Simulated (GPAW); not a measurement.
# The (100) face of bcc Ta (8-atom slab): surface electronic structure, part 2 of 4

Aim: the bands that angle-resolved photoemission would see on the (100) face of bcc Ta (8-atom slab), and the vacuum level. Spin–orbit coupling is left out of the bands unless a step names it.

GPAW 26.7.0; DFT, PBEsol, PAW datasets of GPAW, plane waves, scalar-relativistic.

So far: Set-up; The crystal that the slab is cut from.

## Step 3: Relaxation

System of this step: Ta. The cell holds 8 atoms: 8 Ta. Its edges and angles: a = 3.303 Å, b = 3.303 Å, c = 24.559 Å, α = 90.0°, β = 90.0°, γ = 90.0°. It derives from Ta. How the cell was made: stoichiometric; both faces alike. Regions: L1, 1 atom (1 Ta); L2, 1 atom (1 Ta); L3, 1 atom (1 Ta); mid, 2 atoms (2 Ta); rest, 3 atoms (3 Ta). Vacuum lies along c.

Levels and vacuum steps follow bond lengths, so the atoms are relaxed first. 2 atoms are held to stand for the bulk.

File run.py:

```python
import json
import numpy as np
from ase import Atoms
from ase.parallel import paropen
from gpaw import GPAW, PW, FermiDirac, Mixer, MixerDif, setup_paths
from ase.constraints import FixAtoms
from ase.optimize import BFGS

setup_paths.insert(0, '.')
atoms = Atoms(['Ta', 'Ta', 'Ta', 'Ta', 'Ta', 'Ta', 'Ta', 'Ta'],
              cell=[[3.30256, 0.0, 0.0], [0.0, 3.30256, 0.0], [0.0, 0.0, 24.55896]],
              scaled_positions=[[1.0, 1.0, 0.735331], [0.5, 0.5, 0.668093], [1.0, 1.0, 0.600856], [0.5, 0.5, 0.533619], [1.0, 1.0, 0.466381], [0.5, 0.5, 0.399144], [1.0, 1.0, 0.331907], [0.5, 0.5, 0.264669]],
              pbc=(True, True, True))
params = dict(mode=PW(420),
              xc='PBEsol',
              kpts={'size': (10, 10, 1), 'gamma': True},
              occupations=FermiDirac(0.05),
              nbands=-8,
              maxiter=200,
              txt='gs.txt',
              mixer=Mixer(0.05, 8, 80))
atoms.set_constraint(FixAtoms([3, 4]))
atoms.calc = calc = GPAW(**params)
opt = BFGS(atoms, trajectory='relax.traj', logfile='relax.log')
done = opt.run(fmax=0.03, steps=45)
atoms.get_potential_energy()
ef = calc.get_fermi_level()
nk, ns = len(calc.get_ibz_k_points()), calc.get_number_of_spins()
out = dict(free=atoms.get_potential_energy(force_consistent=True), ef=ef, nel=calc.get_number_of_electrons(), cell=atoms.cell[:], frac=atoms.get_scaled_positions(wrap=False),
           eig=[[calc.get_eigenvalues(k, s) for k in range(nk)] for s in range(ns)], forces=atoms.get_forces(apply_constraint=False), done=bool(done))
out['v'] = calc.get_electrostatic_potential().mean(axis=(0, 1))
with paropen('out.json', 'w') as f:
    json.dump(out, f, default=lambda a: a.tolist())
```

Launch:

```sh
$ gpaw-setup -f PBEsol Ta > setup.log
$ OMP_NUM_THREADS=1 mpirun -n 8 gpaw python run.py > run.log
```

Log:

```text
__  _  _
 | _ |_)|_||  |
 |__||  | ||/\| - 26.7.0

units:  Angstrom and eV
cores:  8
OpenMP: True

Versions:

Paths:

Git-hashes:

OMP_NUM_THREADS: 1

Environment variables:
  GPAW_CPUPY:          False
  GPAW_DEBUG:          False
  GPAW_MPI_BACKEND:    cgpaw
  GPAW_MPI_OPTIONS:    None
  GPAW_NO_C_EXTENSION: False
  GPAW_NO_GPU_MPI:     False
  GPAW_TRACE:          False
  GPAW_USE_GPUS:       False

Input parameters:
  mode=PW(ecut=420.0),
  kpts=MonkhorstPack(size=(10, 10, 1), gamma=True),
  maxiter=200,
  mixer=Pulay(name='pulay', nmaxold=8, beta=0.05, weight=80, sigma=0.015, g_ss=None),
  nbands=-8,
  occupations=Occupations(name='fermi-dirac', width=0.05, fixmagmom=False),
  xc=XC(name='PBEsol')

Diagonalizing LCAO Hamiltonian
Converting LCAO to pw mode
   .-------.
  /|       |
 * |       |
 | |       |
 | |       |
 | |       |
 | |       |
 | |       |
 | |       |
 | |       |
 Ta|       |
 | |  Ta   |
 | |       |
 | |       |
 Ta|       |
 | |  Ta   |
 | |       |
 | |       |
 Ta|       |
 | |  Ta   |
 | |       |
 | |       |
 Ta|       |
 | |  Ta   |
 | |       |
 | |       |
 | |       |
[...]
| .-------.
 |/       /
 *-------*

Atoms  # Å, Bohr magnetons
|   | symbol |        x |        y |         z |    initial magnetic moments |
|---|--------|----------|----------|-----------|-----------------------------|
| 0 |     Ta | 3.302560 | 3.302560 | 18.058965 | ( 0.0000,  0.0000,  0.0000) |
| 1 |     Ta | 1.651280 | 1.651280 | 16.407669 | ( 0.0000,  0.0000,  0.0000) |
| 2 |     Ta | 3.302560 | 3.302560 | 14.756398 | ( 0.0000,  0.0000,  0.0000) |
| 3 |     Ta | 1.651280 | 1.651280 | 13.105128 | ( 0.0000,  0.0000,  0.0000) |
| 4 |     Ta | 3.302560 | 3.302560 | 11.453832 | ( 0.0000,  0.0000,  0.0000) |
| 5 |     Ta | 1.651280 | 1.651280 |  9.802562 | ( 0.0000,  0.0000,  0.0000) |
| 6 |     Ta | 3.302560 | 3.302560 |  8.151291 | ( 0.0000,  0.0000,  0.0000) |
| 7 |     Ta | 1.651280 | 1.651280 |  6.499995 | ( 0.0000,  0.0000,  0.0000) |

Unit cell  # Å
| periodic |        x |        y |         z |   lengths |    angles |
|----------|----------|----------|-----------|-----------|-----------|
|      yes | 3.302560 | 0.000000 |  0.000000 |  3.302560 | 90.000000 |
|      yes | 0.000000 | 3.302560 |  0.000000 |  3.302560 | 90.000000 |
|      yes | 0.000000 | 0.000000 | 24.558960 | 24.558960 | 90.000000 |

Number of symmetries: 8
Symmetry operations  # r_c * U_cc + t_c -> r_c
|   | kind |            matrix            |
|---|------|------------------------------|
| 0 |  E   |  1, 0, 0,  0, 1, 0,  0, 0, 1 |
| 1 |  σ   |  1, 0, 0,  0,-1, 0,  0, 0, 1 |
| 2 |  σ   |  0, 1, 0,  1, 0, 0,  0, 0, 1 |
| 3 |  C4  |  0, 1, 0, -1, 0, 0,  0, 0, 1 |
| 4 |  C4  |  0,-1, 0,  1, 0, 0,  0, 0, 1 |
| 5 |  σ   |  0,-1, 0, -1, 0, 0,  0, 0, 1 |
| 6 |  σ   | -1, 0, 0,  0, 1, 0,  0, 0, 1 |
| 7 |  C2  | -1, 0, 0,  0,-1, 0,  0, 0, 1 |

BZ-sampling:
  Number of BZ points: 100
  Number of IBZ points: 21

  Monkhorst-Pack size: [10, 10, 1]
  Monkhorst-Pack shift: [0.05, 0.05, 0.0]

K-points  # in reciprocal-cell coordinates
|     |                                coordinates |     weight |
|-----|--------------------------------------------|------------|
|   0 | (  0.00000000,   0.00000000,   0.00000000) | 0.01000000 |
|   1 | (  0.10000000,   0.00000000,   0.00000000) | 0.04000000 |
|   2 | (  0.10000000,   0.10000000,   0.00000000) | 0.04000000 |
|   3 | (  0.20000000,   0.00000000,   0.00000000) | 0.04000000 |
|   4 | (  0.20000000,   0.10000000,   0.00000000) | 0.08000000 |
|   5 | (  0.20000000,   0.20000000,   0.00000000) | 0.04000000 |
|   6 | (  0.30000000,   0.00000000,   0.00000000) | 0.04000000 |
|   7 | (  0.30000000,   0.10000000,   0.00000000) | 0.08000000 |
|   8 | (  0.30000000,   0.20000000,   0.00000000) | 0.08000000 |
|   9 | (  0.30000000,   0.30000000,   0.00000000) | 0.04000000 |
| ... |                                            |            |
|  20 | (  0.50000000,   0.50000000,   0.00000000) | 0.01000000 |

Plane wave coefficients: 5307
Cutoff: 420.0 eV

Spin-components: 1 (collinear spins)
Bands:           60
Projectors:      48
Spin-degeneracy: 2
Datatype:        complex128

  Storage: CPU
  Wave functions: 106_989_120 bytes (13_373_640 per core)
  Projectors: 41_012_496 bytes (5_126_562 per core)

Parallelization:
  kpt:    8
  domain: 1
  band:   1

Density:
  Valence electrons: 104.0
  Components: 1
  Grid points: [ 16  16 120]
  Charge: 0.0  # |e|

Potential:
  Grid points: [ 16  16 120]

species:
  Ta:
    name:    Tantalum
    Z:       73.0
    valence: 13
    core:    60
    charge:  0.0  # [|e|]
    compensation charges:
      type: gauss
      rc: 0.42  # [Å]
      lmax: 2
    cutoffs:
      filter: 2.36  # [Å]
      core: 3.45  # [Å]
    projectors
    | kind |    occ | energy [eV] | rcut [Å] |
    |------|--------|-------------|----------|
    |   5s |  2.000 |     -72.818 |    1.365 |
    |   6s |  2.000 |      -5.457 |    1.365 |
    |   5p |  6.000 |     -39.444 |    1.349 |
    |   6p |  0.000 |      -1.369 |    1.349 |
    |   5d |  3.000 |      -3.632 |    1.307 |
    |    d |        |      23.579 |    1.307 |

    Using partial waves for Ta as LCAO basis

Reference energy: -3392369.122472  # eV

eigensolver:
  PPCG
  Converge bands: occupied
  niter=2

density mixing:
  Pulay-Mixer
  Linear mixing parameters: 0.05
  Old densities: 8
  Fourier metric: weight=80, sigma=0.015

occupation numbers:
  Fermi-Dirac:
    width: 0.0500  # eV

poisson solver:
  ecut: 3360.0  # eV

xc functional:
  name: PBEsol with 2 nearest neighbor stencil

Initialization done in: 2.201 s

convergence criteria:
- Maximum [total energy] change in last 3 cyles: 0.0005 eV / valence electron
- Maximum integral of absolute [dens]ity change: 0.0001 electrons / valence electron
- Maximum integral of absolute [eigenst]ate change: 4e-08 eV^2 / valence electron
maximum number of iterations: 200

SCF iterations
|iter     |     time |      energy | eigst |  dens |
|---------|----------|-------------|-------|-------|
|iter:   1|       0s |  -86.738877 | +0.12 |       |
|iter:   2|       1s |  -87.196338 | +0.13 | -1.10 |
|iter:   3|       3s |  -82.414668 | -0.69 | -0.96 |
|iter:   4|       4s |  -81.660151 | -0.94 | -1.22 |
|iter:   5|       6s |  -82.714608 | -0.82 | -1.32 |
|iter:   6|       7s |  -80.657323 | -0.97 | -1.25 |
|iter:   7|       9s |  -80.779071 | -1.26 | -1.63 |
|iter:   8|      11s |  -80.552897 | -1.55 | -1.66 |
|iter:   9|      12s |  -80.519857 | -2.45 | -1.96 |
|iter:  10|      14s |  -80.538709c| -2.65 | -2.05 |
[...]
|------------|---------------|-----------|
[...]
|        ... |               |           |
[...]
|        ... |               |           |
[...]
No gap
No difference between direct/indirect transitions

Forces  # eV/Ang
|       x |       y |        z |
|---------|---------|----------|
[...]
Force computation time: 0.311  # s
   .-------.
  /|       |
 * |       |
[...]
Ta|       |
 | |  Ta   |
[...]
Ta|       |
 | |  Ta   |
[...]
Ta|       |
 | |  Ta   |
[...]
Ta|       |
 | |  Ta   |
[...]
| .-------.
 |/       /
 *-------*

Atoms  # Å, Bohr magnetons
|   | symbol |        x |        y |         z |    initial magnetic moments |
|---|--------|----------|----------|-----------|-----------------------------|
[...]
Unit cell  # Å
| periodic |        x |        y |         z |   lengths |    angles |
|----------|----------|----------|-----------|-----------|-----------|
|      yes | 3.302560 | 0.000000 |  0.000000 |  3.302560 | 90.000000 |
|      yes | 0.000000 | 3.302560 |  0.000000 |  3.302560 | 90.000000 |
|      yes | 0.000000 | 0.000000 | 24.558960 | 24.558960 | 90.000000 |

Initialization done in: 0.387 s

convergence criteria:
- Maximum [total energy] change in last 3 cyles: 0.0005 eV / valence electron
- Maximum integral of absolute [dens]ity change: 0.0001 electrons / valence electron
- Maximum integral of absolute [eigenst]ate change: 4e-08 eV^2 / valence electron
maximum number of iterations: 200

SCF iterations
|iter     |     time |      energy | eigst |  dens |
|---------|----------|-------------|-------|-------|
|iter:   1|     273s |  -82.579936 | -0.95 |       |
|iter:   2|     275s |  -86.108558 | -0.11 | -1.27 |
|iter:   3|     276s |  -81.119628 | -0.99 | -1.15 |
|iter:   4|     278s |  -80.965726 | -1.31 | -1.74 |
|iter:   5|     279s |  -80.986276 | -2.43 | -2.42 |
[...]
|iter:  13|     292s |  -80.961194c| -5.43 | -3.66 |
|iter:  14|     293s |  -80.961205c| -6.41 | -3.99 |
|iter:  15|     295s |  -80.961183c| -6.33 | -3.97 |
|iter:  16|     297s |  -80.961182c| -7.05 | -4.41c|
|iter:  17|     298s |  -80.961186c| -7.31 | -4.45c|
|iter:  18|     300s |  -80.961186c| -7.60c| -4.51c|

Converged in 18 steps
SCF loop duration: 28.089 s (1.561 s/step)
Energy contributions relative to reference atoms: (reference = -3392369.122472)

Energy contributions:
  Kinetic:          47.386492
  Coulomb:         -51.085065
  Zero:             -2.224539
  External:          0.000000
  Xc:              -75.004113
  Entropy:          -0.067921
  Spinorbit:         0.000000
  ----------------------------
  Free energy:     -80.995146
  Extrapolated:    -80.961186

dipole moment: (47.505745, 47.505745, -0.001540)  # |e|*Ang

Fermi level: 4.655
Eigenvalues  # (at kpt = [0.000, 0.000, 0.000])
| band index |      eig [eV] | occ [0-2] |
|------------|---------------|-----------|
[...]
|        ... |               |           |
[...]
|        ... |               |           |
[...]
No gap
No difference between direct/indirect transitions

Forces  # eV/Ang
|       x |       y |        z |
|---------|---------|----------|
[...]
Force computation time: 0.309  # s
   .-------.
  /|       |
 * |       |
[...]
Ta|       |
 | |  Ta   |
[...]
Ta|       |
 | |  Ta   |
[...]
Ta|       |
 | |  Ta   |
 | |       |
 | |       |
 Ta|       |
 | |  Ta   |
 | |       |
 | |       |
 | |       |
 | |       |
 | |       |
 | |       |
 | .-------.
 |/       /
 *-------*

Atoms  # Å, Bohr magnetons
|   | symbol |        x |        y |         z |    initial magnetic moments |
|---|--------|----------|----------|-----------|-----------------------------|
| 0 |     Ta | 3.302560 | 3.302560 | 17.826782 | ( 0.0000,  0.0000,  0.0000) |
| 1 |     Ta | 1.651280 | 1.651280 | 16.405448 | ( 0.0000,  0.0000,  0.0000) |
| 2 |     Ta | 3.302560 | 3.302560 | 14.771912 | ( 0.0000,  0.0000,  0.0000) |
| 3 |     Ta | 1.651280 | 1.651280 | 13.105128 | ( 0.0000,  0.0000,  0.0000) |
| 4 |     Ta | 3.302560 | 3.302560 | 11.453832 | ( 0.0000,  0.0000,  0.0000) |
| 5 |     Ta | 1.651280 | 1.651280 |  9.787203 | ( 0.0000,  0.0000,  0.0000) |
| 6 |     Ta | 3.302560 | 3.302560 |  8.153525 | ( 0.0000,  0.0000,  0.0000) |
| 7 |     Ta | 1.651280 | 1.651280 |  6.732041 | ( 0.0000,  0.0000,  0.0000) |

Unit cell  # Å
| periodic |        x |        y |         z |   lengths |    angles |
|----------|----------|----------|-----------|-----------|-----------|
|      yes | 3.302560 | 0.000000 |  0.000000 |  3.302560 | 90.000000 |
|      yes | 0.000000 | 3.302560 |  0.000000 |  3.302560 | 90.000000 |
|      yes | 0.000000 | 0.000000 | 24.558960 | 24.558960 | 90.000000 |

Initialization done in: 0.385 s

convergence criteria:
- Maximum [total energy] change in last 3 cyles: 0.0005 eV / valence electron
- Maximum integral of absolute [dens]ity change: 0.0001 electrons / valence electron
- Maximum integral of absolute [eigenst]ate change: 4e-08 eV^2 / valence electron
maximum number of iterations: 200

SCF iterations
|iter     |     time |      energy | eigst |  dens |
|---------|----------|-------------|-------|-------|
|iter:   1|     302s |  -81.032056 | -2.34 |       |
|iter:   2|     303s |  -81.139372 | -1.68 | -2.01 |
|iter:   3|     305s |  -80.959891 | -2.40 | -1.80 |
|iter:   4|     307s |  -80.962386 | -3.11 | -3.02 |
|iter:   5|     308s |  -80.961630c| -3.98 | -2.95 |
|iter:   6|     310s |  -80.961580c| -4.84 | -3.25 |
|iter:   7|     311s |  -80.961548c| -5.56 | -3.49 |
|iter:   8|     313s |  -80.961485c| -5.70 | -3.61 |
|iter:   9|     314s |  -80.961470c| -6.25 | -3.87 |
|iter:  10|     316s |  -80.961466c| -6.64 | -4.02c|
|iter:  11|     317s |  -80.961471c| -7.04 | -4.23c|
|iter:  12|     319s |  -80.961469c| -7.49c| -4.44c|

Converged in 12 steps
SCF loop duration: 18.358 s (1.530 s/step)
Energy contributions relative to reference atoms: (reference = -3392369.122472)

Energy contributions:
  Kinetic:          46.710802
  Coulomb:         -50.515130
  Zero:             -2.226140
  External:          0.000000
  Xc:              -74.897099
  Entropy:          -0.067807
  Spinorbit:         0.000000
  ----------------------------
  Free energy:     -80.995373
  Extrapolated:    -80.961469

dipole moment: (47.506840, 47.506840, 0.003421)  # |e|*Ang

Fermi level: 4.656
Eigenvalues  # (at kpt = [0.000, 0.000, 0.000])
| band index |      eig [eV] | occ [0-2] |
|------------|---------------|-----------|
[...]
|        ... |               |           |
[...]
|         46 |         4.712 |     0.495 |
|         47 |         5.123 |     0.000 |
|         48 |         5.213 |     0.000 |
|         49 |         5.301 |     0.000 |
|         50 |         5.301 |     0.000 |
|         51 |         5.316 |     0.000 |
|         52 |         5.316 |     0.000 |
|        ... |               |           |
|         59 |         6.120 |     0.000 |

No gap
No difference between direct/indirect transitions

Forces  # eV/Ang
|        x |       y |        z |
|----------|---------|----------|
|  0.00000 | 0.00000 |  0.00419 |  # Ta   0
|  0.00000 | 0.00000 |  0.00658 |  # Ta   1
|  0.00000 | 0.00000 | -0.01331 |  # Ta   2
|  0.00000 | 0.00000 | -0.43668 |  # Ta   3
|  0.00000 | 0.00000 |  0.43801 |  # Ta   4
|  0.00000 | 0.00000 |  0.01179 |  # Ta   5
| -0.00000 | 0.00000 | -0.00682 |  # Ta   6
|  0.00000 | 0.00000 | -0.00313 |  # Ta   7

Force computation time: 0.312  # s

timing:  # [seconds]
  Total:  323.505  # ━━━━━━━━━━━━━━━━━━━━━━━━━━━━━━━━━━━━━━━━━━━━━━━━━━━━━━━━
  Init:     1.787  # ╸
  SCF:    314.228  # ━━━━━━━━━━━━━━━━━━━━━━━━━━━━━━━━━━━━━━━━━━━━━━━━━━━━━━╸
  Forces:   3.100  # ╸
  Move:     3.449  # ╸

Max RSS: 252.281  # MiB
```

Run time: 5.4 min. Hardware: 8 MPI ranks of Arm Neoverse V1, shared host; 43 min of CPU time.

Relaxation path:

| step | energy less that of the first step (eV) | largest force (eV/Å) |
| --- | --- | --- |
| 1 | 0.0000 | 1.6193 |
| 2 | -0.1141 | 1.4444 |
| 3 | -0.3226 | 1.0608 |
| 4 | -0.3800 | 0.3028 |
| 5 | -0.3857 | 0.2840 |
| 6 | -0.4008 | 0.2074 |
| 7 | -0.4025 | 0.2219 |
| 8 | -0.4190 | 0.0860 |
| 9 | -0.4194 | 0.0352 |
| 10 | -0.4197 | 0.0133 |

The atoms that moved most (Å):

| atom | dx | dy | dz | length |
| --- | --- | --- | --- | --- |
| Ta1 | 0.000 | 0.000 | -0.232 | 0.232 |
| Ta8 | 0.000 | 0.000 | 0.232 | 0.232 |
| Ta3 | 0.000 | 0.000 | 0.016 | 0.016 |
| Ta6 | 0.000 | 0.000 | -0.015 | 0.015 |

The relaxed structure:

```
Ta
1.0
     3.30256    0.00000    0.00000
     0.00000    3.30256    0.00000
     0.00000    0.00000   24.55896
Ta
8
Direct
  0.00000 0.00000 0.72588
  0.50000 0.50000 0.66800
  0.00000 0.00000 0.60149
  0.50000 0.50000 0.53362
  0.00000 0.00000 0.46638
  0.50000 0.50000 0.39852
  0.00000 0.00000 0.33200
  0.50000 0.50000 0.27412
```

This step gave:

```yaml
free_energy: -80.9954 eV
fermi_energy: 4.656 eV
work_function_upper_face: 3.874 eV
work_function_lower_face: 3.874 eV
```

The relaxation ends 52 meV an atom lower, with a reported largest force of 0.013 eV/Å.

[end of part 2 of 4]

[Logs are printed without paths, hosts, clocks, repeated set-up lines and the standing remarks that a program may print on its own settings, such as how far it seeks lower states.]

[Hosts, paths, dates, database ids (printed as entryN), source tags and the programs' standing remarks are cut or masked in the printed files.]

[Maps of the electrostatic potential energy from the unnamed code leave out the sawtooth potential of an applied field or a dipole correction, so their vacuum need not be flat; work functions include it.]
